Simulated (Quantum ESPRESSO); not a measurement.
# Al (Aluminum, Fm-3m): the Al K absorption edge, part 2 of 3

Aim: the near-edge shape at the Al K edge of Al (Aluminum, Fm-3m), and what the core hole does to it.

Quantum ESPRESSO 7.5; X-ray absorption near-edge structure, plane-wave PAW PBE, one-electron final states by a Lanczos continued fraction.

So far. Step 2 (Ground state of the crystal): The mesh shows no gap, so the system is treated as a metal and the core electron is put at the Fermi level (neutral cell). Step 3 (Spectrum without a core hole, Al atom 1): Main maxima below 24 eV (height): 1.1 eV (0.59), 6.7 eV (1.19), 11.0 eV (1.17), 12.6 eV (1.31), 13.9 eV (1.28), 15.9 eV (1.47) and 17.4 eV (1.35). A K edge sees empty p states on the absorber.

### 6. The atom with a core hole

Level of this step: all-electron atom with a core hole and its PAW potential, PBE, scalar-relativistic (Quantum ESPRESSO).

The final state has one core electron fewer, so a PAW data set is made for an atom with that hole.

The input, Al.pbe-nl-kjpaw-1sch.ld1.in:

```
&input
   title='Al', zed=13., rel=1, iswitch=3, dft='PBE',
   config='1s1 2s2 2p6 3s2 3p2 3d-1'
/
&inputp
   file_pseudopw='Al.pbe-nl-kjpaw-1sch.UPF', author='',
   lpaw=.true.,
   pseudotype=3,
   lloc=2,
   which_augfun='PSQ',
   rmatch_augfun_nc=.true.,
   nlcc=.true.,
   new_core_ps=.true.,
   rcore=1.8,
   tm=.true.,
   zval=4,
   lgipaw_reconstruction=.true., use_paw_as_gipaw=.true.
/
5
3S  1  0  2.00  0.00  1.50  1.90  0.0
3S  1  0  0.00  6.00  1.50  1.90  0.0
3P  2  1  2.00  0.00  1.50  1.90  0.0
3P  2  1  0.00  3.50  1.50  1.90  0.0
3D  3  2  0.00  1.00  1.90  1.90  0.0
```

The run is started by

```
> ld1.x < Al.pbe-nl-kjpaw-1sch.ld1.in > Al.pbe-nl-kjpaw-1sch.ld1.out
```

What it wrote:

```text
     [... banner and references ...]
PAW data will be used for GIPAW calculation
     --------------------------- All-electron run ----------------------------

     Al
     scalar relativistic calculation

     atomic number is 13.00
     dft =PBE   lsd =0 sic =0 latt =0  beta=0.20 tr2=1.0E-14
     Exchange-correlation= PBE
                           (   1   4   3   4   0   0   0)
     mesh =1135 r(mesh) = 100.48924 a.u. xmin = -7.00 dx = 0.01250
     1 Ry =  13.60569312 eV, c = 137.03599908

     n l     nl                  e(Ry)          e(Ha)          e(eV)
     1 0     1S 1( 1.00)      -120.5701       -60.2851     -1640.4402
     2 0     2S 1( 2.00)        -9.7382        -4.8691      -132.4946
     2 1     2P 1( 6.00)        -7.0846        -3.5423       -96.3903
[...]
final scf error:  4.9E-15 reached in  40 iterations

     Etot =    -369.793621 Ry,    -184.896811 Ha,   -5031.298531 eV

     Ekin =     370.106043 Ry,     185.053022 Ha,    5035.549248 eV
     Encl =    -903.589649 Ry,    -451.794825 Ha,  -12293.963476 eV
     Eh   =     193.951582 Ry,      96.975791 Ha,    2638.845708 eV
     Exc  =     -30.261598 Ry,     -15.130799 Ha,    -411.730011 eV

     normalization and overlap integrals

     s(1S/1S) =  1.000000  <r> =   0.1175  <r2> =    0.0185  r(max) =   0.0769
     s(1S/2S) = -0.000719
     s(1S/3S) = -0.000199
     s(2S/2S) =  1.000000  <r> =   0.5865  <r2> =    0.4108  r(max) =   0.4712
     s(2S/3S) = -0.000103
     s(2P/2P) =  1.000000  <r> =   0.5391  <r2> =    0.3662  r(max) =   0.3906
     s(2P/3P) = -0.000070
     s(3S/3S) =  1.000000  <r> =   2.2148  <r2> =    5.7130  r(max) =   1.8405
     s(3P/3P) =  1.000000  <r> =   2.7727  <r2> =    9.2531  r(max) =   2.1384

[...]
final scf error:  4.9E-15 reached in  40 iterations

     Etot =    -369.793621 Ry,    -184.896811 Ha,   -5031.298531 eV

     Ekin =     370.106043 Ry,     185.053022 Ha,    5035.549248 eV
     Encl =    -903.589649 Ry,    -451.794825 Ha,  -12293.963476 eV
     Eh   =     193.951582 Ry,      96.975791 Ha,    2638.845708 eV
     Exc  =     -30.261598 Ry,     -15.130799 Ha,    -411.730011 eV

     normalization and overlap integrals

     s(1S/1S) =  1.000000  <r> =   0.1175  <r2> =    0.0185  r(max) =   0.0769
     s(1S/2S) = -0.000719
     s(1S/3S) = -0.000199
     s(2S/2S) =  1.000000  <r> =   0.5865  <r2> =    0.4108  r(max) =   0.4712
     s(2S/3S) = -0.000103
     s(2P/2P) =  1.000000  <r> =   0.5391  <r2> =    0.3662  r(max) =   0.3906
     s(2P/3P) = -0.000070
     s(3S/3S) =  1.000000  <r> =   2.2148  <r2> =    5.7130  r(max) =   1.8405
     s(3P/3P) =  1.000000  <r> =   2.7727  <r2> =    9.2531  r(max) =   2.1384

     ------------------------ End of All-electron run ------------------------

     ---------------------- Testing the pseudopotential ----------------------

     Al
     scalar relativistic calculation

     atomic number is 13.00   valence charge is  4.00
     dft = SLA  PW   PBX  PBC   lsd =0 sic =0 latt =0  beta=0.20 tr2=1.0E-14
     mesh =1135 r(mesh) = 100.48924 xmin = -7.00 dx = 0.01250

     n l     nl             e AE (Ry)        e PS (Ry)    De AE-PS (Ry)
     1 0     3S   1( 2.00)       -0.76157       -0.76157        0.00000
     2 1     3P   1( 2.00)       -0.30820       -0.30820        0.00000

     eps = 1.1E-15  iter =  3

     Etot =    -369.793621 Ry,    -184.896811 Ha,   -5031.298531 eV
     Etotps =   -35.237094 Ry,     -17.618547 Ha,    -479.425091 eV

     Ekin =      10.108326 Ry,       5.054163 Ha,     137.530779 eV
     Encl =     -20.927800 Ry,     -10.463900 Ha,    -284.737231 eV
     Ehrt =       5.843977 Ry,       2.921988 Ha,      79.511355 eV
     Ecxc =     -30.261596 Ry,     -15.130798 Ha,    -411.729995 eV
     (Ecc =      -0.403071 Ry,      -0.201535 Ha,      -5.484058 eV)

     ---------------------- End of pseudopotential test ----------------------
```

It took 0.84 s on 1 MPI rank of Arm Neoverse N1, shared host; peak memory 0.12 GiB.

Removing the core electron and adding it to the valence shell costs the free atom 1572.5 eV.

### 7. Supercell with XCH, Al atom 1

The holes are 5.7 Å apart. The excited electron is kept in the cell, where it fills the lowest empty states and screens the hole.

The input, scf.in:

```
&control
   calculation='scf', prefix='x', pseudo_dir='../pp', outdir='tmp', tprnfor=.true.
/
&system
   ibrav=0, nat=8, ntyp=2, nbnd=17
   ecutwfc=40, ecutrho=220
   occupations='smearing', smearing='mv', degauss=0.015
/
&electrons
   conv_thr=8.0e-08, electron_maxstep=120
   mixing_beta=0.5
/
ATOMIC_SPECIES
Al0 1.0 Al.pbe-nl-kjpaw-1sch.UPF
Al 1.0 Al.pbe-nl-kjpaw.UPF
CELL_PARAMETERS angstrom
  0.00000000 4.04961000 4.04961000
  4.04961000 0.00000000 4.04961000
  4.04961000 4.04961000 0.00000000
ATOMIC_POSITIONS crystal
Al0  0.00000000 0.00000000 0.00000000
Al   0.00000000 0.00000000 0.50000000
Al   0.00000000 0.50000000 0.00000000
Al   0.50000000 0.00000000 0.00000000
Al   0.00000000 0.50000000 0.50000000
Al   0.50000000 0.00000000 0.50000000
Al   0.50000000 0.50000000 0.00000000
Al   0.50000000 0.50000000 0.50000000
K_POINTS automatic
6 6 6 0 0 0
```

The run is started by

```
> OMP_NUM_THREADS=1 mpirun --oversubscribe --bind-to none -np 8 pw.x -nk 8 -in scf.in > scf.out
```

What it wrote:

```text
     [... banner and references ...]
[banner, memory and clock lines left out]
using ibrav=0 with symmetry is DISCOURAGED, use correct ibrav instead

     G-vector sticks info

     bravais-lattice index     =            0
     lattice parameter (alat)  =      10.8225  a.u.
     unit-cell volume          =     896.3264 (a.u.)^3
     number of atoms/cell      =            8
     number of atomic types    =            2
     number of electrons       =        25.00
     number of Kohn-Sham states=           17
     kinetic-energy cutoff     =      40.0000  Ry
     charge density cutoff     =     220.0000  Ry
     scf convergence threshold =      8.0E-08
     mixing beta               =       0.5000
     number of iterations used =            8  plain     mixing
     Exchange-correlation= SLA  PW   PBX  PBC
                           (   1   4   3   4   0   0   0)

     celldm(1)=  10.822487  celldm(2)=   0.000000  celldm(3)=   0.000000
     celldm(4)=   0.000000  celldm(5)=   0.000000  celldm(6)=   0.000000

     crystal axes: (cart. coord. in units of alat)
               a(1) = (   0.000000   0.707107   0.707107 )
               a(2) = (   0.707107   0.000000   0.707107 )
               a(3) = (   0.707107   0.707107   0.000000 )

     reciprocal axes: (cart. coord. in units 2 pi/alat)
               b(1) = ( -0.707107  0.707107  0.707107 )
               b(2) = (  0.707107 -0.707107  0.707107 )
               b(3) = (  0.707107  0.707107 -0.707107 )

     PseudoPot. #1 for Al:     Pseudo is Projector augmented-wave + core cor, Zval =  4.0

     PseudoPot. #2 for Al:     Pseudo is Projector augmented-wave + core cor, Zval =  3.0

[...]
iteration #  5     ecut=    40.00 Ry     beta= 0.50
     Davidson diagonalization with overlap
     ethr =  5.96E-08,  avg # of iterations =  2.9

     total energy              =    -312.14245713 Ry
     estimated scf accuracy    <       0.00000113 Ry

     iteration #  6     ecut=    40.00 Ry     beta= 0.50
     Davidson diagonalization with overlap
     ethr =  4.51E-09,  avg # of iterations =  3.7

     End of self-consistent calculation

          k = 0.0000 0.0000 0.0000 (  3839 PWs)   bands (ev):

    -3.4252   2.1455   3.0412   3.0412   3.0412   3.4247   3.6100   3.6100
     3.6100   4.8405   4.8405   4.8405   5.8610   6.3708   6.3708  12.6344
    12.6344

     [... bands of 15 further k-points ...]

     the Fermi energy is     7.9987 ev

!    total energy              =    -312.14245742 Ry
     total all-electron energy =     -3769.698448 Ry
     estimated scf accuracy    <       0.00000006 Ry
     smearing contrib. (-TS)   =      -0.00045485 Ry
     internal energy E=F+TS    =    -312.14200257 Ry

     The total energy is F=E-TS. E is the sum of the following terms:
     one-electron contribution =      26.04564139 Ry
     hartree contribution      =       0.32113330 Ry
     xc contribution           =     -21.01608070 Ry
     ewald contribution        =     -47.03096230 Ry
     one-center paw contrib.   =    -270.46173427 Ry

     convergence has been achieved in   6 iterations

     Forces acting on atoms (cartesian axes, Ry/au):

     atom    1 type  1   force =    -0.00000000   -0.00000000   -0.00000000
     atom    2 type  2   force =    -0.00000000    0.00000000   -0.00000000
     atom    3 type  2   force =    -0.00000000   -0.00000000    0.00000000
[...]
atom    7 type  2   force =    -0.00000000    0.00000000   -0.00000000
     atom    8 type  2   force =     0.00000000    0.00000000   -0.00000000

     Total force =     0.000000     Total SCF correction =     0.000000

     XML data file, charge density, pseudopotentials, collected wavefunctions
```

Wall time 8.7 s (8 MPI ranks); peak memory 0.09 GiB.

Energy with the hole: -51289.360 eV, cores included.

### 8. Spectrum with XCH, Al atom 1

The Lanczos recursion gives the spectrum without computing empty bands; each polarisation needs a run of its own on the full k mesh. xe0 is set between filled and empty states, and states below it are cut, here at the Fermi level, which holds the excited electron. The file of filecore holds the core orbital, taken from the hole-free data set.

The input, xspectra.in:

```
&input_xspectra
   calculation='xanes_dipole', edge='K'
   prefix='x', outdir='tmp', xiabs=1, xe0=7.9987
   xonly_plot=.false., x_save_file='xanes.sav'
   xniter=3000, xcheck_conv=20, xerror=0.005
   xcoordcrys=.false., xepsilon(1)=1, xepsilon(2)=0, xepsilon(3)=0
/
&plot
   xnepoint=413, xemin=-10, xemax=45, terminator=.true., cut_occ_states=.true.
   xgamma=0.4
/
&pseudos
   filecore='../Al.wfc'
/
&cut_occ
   cut_desmooth=0.1, cut_stepl=0.05, cut_stepu=0.05, cut_ierror=1e-5
/
6 6 6 0 0 0
```

The run is started by

```
> OMP_NUM_THREADS=1 mpirun --oversubscribe --bind-to none -np 8 xspectra.x -nk 8 -in xspectra.in > xspectra.out
```

What it wrote:

```text
     [... banner and references ...]
Reading input_file

     calculation: xanes_dipole

     xepsilon  [cartesian coordinates]:   1.000000   0.000000   0.000000

     xonly_plot: FALSE
        => complete calculation: Lanczos + spectrum plot

     filecore (core-wavefunction file): ../Al.wfc

     main plot parameters:
        cut_occ_states: TRUE
        gamma_mode:  constant
        -> using xgamma [eV]:  0.40
        xemin [eV]: -10.00
        xemax [eV]:  45.00
        xnepoint:  413
        xe0 [eV]:   7.998700 (energy zero read in input file)

     WARNING: variable ef_r is obsolete

                      Reading SCF save directory: x.save

     tmp/x.save/

     Exchange-correlation= PBE
                           (   1   4   3   4   0   0   0)

     G-vector sticks info

                           Getting the Fermi energy

     From SCF save directory:
        ehomo [eV]:    8.2062 (highest occupied level)
        elumo [eV]:    8.4214 (lowest occupied level)
        ef    [eV]:    8.2062

     -> ef (in eV) will be written in x_save_file

                           Energy zero of the spectrum

     -> ef will NOT be used as energy zero of the spectrum
       (because xe0 read in input file)

     G-vector sticks info

     bravais-lattice index     =            0
     lattice parameter (alat)  =      10.8225  a.u.
     unit-cell volume          =     896.3264 (a.u.)^3
     number of atoms/cell      =            8
     number of atomic types    =            2
     number of electrons       =        25.00
     number of Kohn-Sham states=           17
     kinetic-energy cutoff     =      40.0000  Ry
     charge density cutoff     =     220.0000  Ry
     Exchange-correlation= PBE
                           (   1   4   3   4   0   0   0)

     celldm(1)=  10.822487  celldm(2)=   0.000000  celldm(3)=   0.000000
     celldm(4)=   0.000000  celldm(5)=   0.000000  celldm(6)=   0.000000

     crystal axes: (cart. coord. in units of alat)
               a(1) = (   0.000000   0.707107   0.707107 )
               a(2) = (   0.707107   0.000000   0.707107 )
               a(3) = (   0.707107   0.707107   0.000000 )

     reciprocal axes: (cart. coord. in units 2 pi/alat)
               b(1) = ( -0.707107  0.707107  0.707107 )
               b(2) = (  0.707107 -0.707107  0.707107 )
               b(3) = (  0.707107  0.707107 -0.707107 )

     PseudoPot. #1 for Al:     Pseudo is Projector augmented-wave + core cor, Zval =  4.0

     PseudoPot. #2 for Al:     Pseudo is Projector augmented-wave + core cor, Zval =  3.0

     atomic species   valence    mass     pseudopotential
     Al0               4.00     1.00000     Al( 1.00)
     Al                3.00     1.00000     Al( 1.00)

     48 Sym. Ops., with inversion, found

   Cartesian axes

     site n.     atom                  positions (alat units)
         1        Al0    tau(   1) = (   0.0000000   0.0000000   0.0000000  )
         2        Al     tau(   2) = (   0.3535534   0.3535534   0.0000000  )
         3        Al     tau(   3) = (   0.3535534   0.0000000   0.3535534  )
         4        Al     tau(   4) = (   0.0000000   0.3535534   0.3535534  )
         5        Al     tau(   5) = (   0.7071068   0.3535534   0.3535534  )
         6        Al     tau(   6) = (   0.3535534   0.7071068   0.3535534  )
         7        Al     tau(   7) = (   0.3535534   0.3535534   0.7071068  )
         8        Al     tau(   8) = (   0.7071068   0.7071068   0.7071068  )

     number of k points=   216  Marzari-Vanderbilt smearing, width (Ry)=  0.0150

     Number of k-points >= 100: set verbosity='high' to print them.

     Dense  grid:    49493 G-vectors     FFT dimensions: (  54,  54,  54)

     Smooth grid:    30731 G-vectors     FFT dimensions: (  45,  45,  45)

     The potential is recalculated from file :
     tmp/x.save/charge-density

     Starting wfcs are   32 atomic wfcs
     Checking if some PAW data can be deallocated...

               Reading core wavefunction file for the absorbing atom

     ../Al.wfc successfully read

                              Attributing the PAW radii
                     for the absorbing atom [units: Bohr radius]

        PAW proj 1: r_paw(l= 0)= 2.85  (1.5*r_cut)
        PAW proj 2: r_paw(l= 0)= 2.85  (1.5*r_cut)
        PAW proj 3: r_paw(l= 1)= 2.85  (1.5*r_cut)
        PAW proj 4: r_paw(l= 1)= 2.85  (1.5*r_cut)

        NB: The calculation will not necessary use all these r_paw values.
            - For a edge in the electric-dipole approximation,
              only the r_paw(l=1) values are used.
            - For a K edge in the electric-quadrupole approximation,
              only the r_paw(l=2) values are used.

            - For a L2 or L3 edge in the electric-quadrupole approximation,

              all projectors (s, p and d) are used.

                          Starting XANES calculation
                     in the electric dipole approximation

     Method of calculation based on the Lanczos recursion algorithm
        - STEP 1: Construction of a kpoint-dependent Lanczos basis,
          in which the Hamiltonian is tridiagonal (each 'iter'
          corresponds to the calculation of one more Lanczos vector)
        - STEP 2: Calculation of the cross-section as a continued fraction
          averaged over the k-points.

     ... Begin STEP 1 ...

        Radial transition matrix element(s) used in the calculation of the
        initial vector of the Lanczos basis (|tilde{phi}_abs> normalized)
        | For PAW proj. (l=1) #1: radial matrix element =   0.026034171
        | For PAW proj. (l=1) #2: radial matrix element =   0.041033160

NB: the    27 k-point are not all listed below because npool=  8
        |-------------------------------------------------------------
        ! k-point #     1:  ( 0.0000,  0.0000,  0.0000),  0.0093,   1
        |-------------------------------------------------------------
 okvan= T
        |   Norm of the initial Lanczos vector: 0.26587357E-01
        |   Estimated error at iter     20:   1.00640060
        |   Estimated error at iter     40:   0.79348103
        |   Estimated error at iter     60:   0.31560997
        |   Estimated error at iter     80:   0.05239176
        |   Estimated error at iter    100:   0.01440574
        !   => CONVERGED at iter    120 with error=  0.00001580
        |-------------------------------------------------------------
        ! k-point #     2:  ( 0.1179,  0.1179, -0.1179),  0.0093,   1
        |-------------------------------------------------------------
 okvan= T
        |   Norm of the initial Lanczos vector: 0.26587356E-01
[...]
!   => CONVERGED at iter    300 with error=  0.00193470
        |-------------------------------------------------------------
     [... 24 further k-points ...]
        ! k-point #    27:  ( 0.7071, -0.2357,  0.2357),  0.0093,   1
        |-------------------------------------------------------------
 okvan= T
        |   Norm of the initial Lanczos vector: 0.26587335E-01
[...]
|   Estimated error at iter    180:   0.05122311
        |   Estimated error at iter    200:   0.03226449
        |   Estimated error at iter    220:   0.02199215
        !   => CONVERGED at iter    240 with error=  0.00019375

     Results of STEP 1 successfully written in x_save_file
     x_save_file name:
     ->  xanes.sav
     x_save_file version:  2

     ... End STEP 1 ...

     ... Begin STEP 2 ...

     The spectrum is calculated using the following parameters:
        xe0 [eV]:    7.9987
        the occupied states are elimintate from the spectrum
        xemin [eV]: -10.00
        xemax [eV]:  45.00
        xnepoint:  413
        constant broadening parameter [eV]:    0.400
        Core level energy [eV]:  -1559.
         (from electron binding energy of neutral atoms in X-ray data booklet)

     Cross-section successfully written in xanes.dat

     ... End STEP 2 ...

                                END JOB XSpectra
```

Elapsed: 70 s, on 8 MPI ranks; peak memory 0.08 GiB; 9.3 min of CPU time.

The Al K spectrum, Al atom 1, excited-electron core hole (neutral cell) (energy from the energy zero of the input (xe0, at the border of filled and empty states); intensity scaled to a mean of 1 over the first 20 eV; the points at xe0, where the cut of filled states can leave a spike, are interpolated):

| E (eV) | intensity |
| --- | --- |
| -2.0 | 0.06 |
| -1.5 | 0.07 |
| -1.0 | 0.10 |
| -0.5 | 0.16 |
| 0.0 | 0.36 |
| 0.5 | 0.63 |
| 1.0 | 0.78 |
| 1.5 | 0.83 |
| 2.0 | 0.95 |
| 2.5 | 1.00 |
| 3.0 | 0.92 |
| 3.5 | 1.18 |
| 4.0 | 1.39 |
| 4.5 | 1.24 |
| 5.0 | 1.27 |
| 5.5 | 1.31 |
| 6.0 | 1.22 |
| 6.5 | 1.28 |
| 7.0 | 0.97 |
| 7.5 | 0.91 |
| 8.0 | 1.00 |
| 8.5 | 0.97 |
| 9.0 | 0.90 |
| 9.5 | 0.90 |
| 10.0 | 1.09 |
| 10.5 | 1.05 |
| 11.0 | 0.96 |
| 11.5 | 1.07 |
| 12.0 | 1.30 |
| 12.5 | 1.26 |
| 13.0 | 1.32 |
| 13.5 | 1.03 |
| 14.0 | 0.85 |
| 14.5 | 0.99 |
| 15.0 | 1.24 |
| 15.5 | 1.01 |
| 16.0 | 0.86 |
| 16.5 | 0.94 |
| 17.0 | 0.95 |
| 17.5 | 0.83 |
| 18.0 | 0.76 |
| 18.5 | 0.77 |
| 19.0 | 0.83 |
| 19.5 | 0.75 |
| 20.0 | 0.76 |
| 20.5 | 0.73 |
| 21.0 | 0.64 |
| 21.5 | 0.60 |
| 22.0 | 0.64 |
| 22.5 | 0.57 |
| 23.0 | 0.51 |
| 23.5 | 0.42 |
| 24.0 | 0.35 |
| 24.5 | 0.32 |
| 25.0 | 0.28 |
| 25.5 | 0.29 |
| 26.0 | 0.31 |
| 26.5 | 0.28 |
| 27.0 | 0.25 |
| 27.5 | 0.28 |
| 28.0 | 0.31 |
| 28.5 | 0.45 |
| 29.0 | 0.58 |
| 29.5 | 0.70 |
| 30.0 | 0.89 |
| 30.5 | 1.13 |
| 31.0 | 1.34 |
| 31.5 | 1.50 |
| 32.0 | 1.33 |

Main maxima below 24 eV (height): 2.3 eV (1.02), 4.2 eV (1.40), 5.4 eV (1.35), 6.4 eV (1.30), 12.0 eV (1.31), 13.0 eV (1.33) and 15.1 eV (1.26). 

The total-energy difference is 1571.03 eV. One term is added: -13.99 eV, since the hole is spin-paired here and a spin-polarised one costs that much less in the free atom (computed apart). The photon energy is then 1557.04 eV. The tabulated edge of the element is 1559 eV. The functional leaves an error of a few eV in such absolute values.

(Part 2 of 3 ends here.)

[Banner, clock and machine lines of the logs are left out without a mark of their own.]

[Logs are printed without paths, hosts, clocks, repeated set-up lines and the standing remarks that a program may print on its own settings, such as how far it seeks lower states.]

[Hosts, paths, dates, database ids (printed as entryN), source tags and the programs' standing remarks are cut or masked in the printed files.]

[Lists of maxima count a maximum above −3 eV only where it reaches 4 % of the highest in the window and stands out from its surroundings by 2 % of it (1.5 % where it reaches 55 %); shoulders and weaker maxima are passed over, and of the rest the first, up to two pre-edge ones and the few strongest are named.]
